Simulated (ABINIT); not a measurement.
Two runs on BaO (Fm-3m).

The database entry behind the starting cell differs from later determinations by our own check (about 0.7 % short), so it need not match the best structure at ambient conditions.

```xyz
2
Lattice="0.0000 2.7500 2.7500 2.7500 0.0000 2.7500 2.7500 2.7500 0.0000" Properties=species:S:1:pos:R:3 pbc="T T T"
Ba    0.0000    0.0000    0.0000
O     2.7500    2.7500    2.7500
```

The cell and positions come from the Crystallography Open Database and are kept as given unless a step says otherwise. Spin-orbit coupling is left out unless a run names it.

The first (ABINIT, G0W0 on PBE, norm-conserving files, 4×4×4 mesh, 160 bands, screening to 195.9 eV, Godby-Needs plasmon pole) moved the gap on the mesh from 1.94 eV to 2.93 eV.

What gap does the second give (ABINIT, evGW on PBE, norm-conserving files, 4×4×4 mesh, 160 bands, screening to 195.9 eV, Godby-Needs plasmon pole, carried to self-consistency)?

3.63 eV, that is +0.71 eV from the first. Updating W too weakens the screening and widens the gap further.

The 4×4×4 mesh is coarse for this cell, which bears on the long-range parts of exchange and screening.

In the updated screening the q = 0 part is built from Kohn-Sham bands under a rigid shift, the other q from the quasiparticle levels.

Wall times in the study that this comes from, which may hold more runs than are used here (ABINIT, PBE, BaO, 2 atoms, cutoff 36 Ha), all on 4 MPI ranks of Arm Neoverse V1, shared host:

| run | k-mesh | bands | screening cutoff | frequencies | runs | wall time |
| --- | --- | --- | --- | --- | --- | --- |
| SCF | 6×6×6 | – | – | – | 1 | 9 s |
| states at fixed density | 4×4×4 | 168 | – | – | 1 | 42 s |
| screening | 4×4×4 | 160 | 7.2 Ha | plasmon pole | 1 | 36 s |
| G0W0 self-energy | 4×4×4 | 160 | 7.2 Ha | plasmon pole | 1 | 19 s |
| screening, one cycle | 4×4×4 | 160 | 7.2 Ha | plasmon pole | 8 | 6.4 to 33 s each |
| evGW self-energy, one cycle | 4×4×4 | 160 | 7.2 Ha | plasmon pole | 4 | 5 min each |

Each time is that of one step. Some steps read the files of earlier runs, which need not all be listed here.

[Paths, hosts, dates, memory and timing lines, banners, echoed tables and standing remarks are left out of the program output.]

[Logs are printed without paths, hosts, clocks, repeated set-up lines and the standing remarks that a program may print on its own settings, such as how far it seeks lower states.]

[Runs of the session that timed out or met a known fault of the program may be left out.]

[Hosts, paths, dates, database ids (printed as entryN), source tags and the programs' standing remarks are cut or masked in the printed files.]

[G0W0 gaps are taken among the corrected bands and points alone; a level outside them can change the order at an edge.]

[Where the unnamed code stands beside ABINIT at settings called matched, ABINIT's density can come from a denser mesh and the files from another edition; pairs whose starting gaps differed by over 0.03 eV were left out, so agreement reads better than it is.]
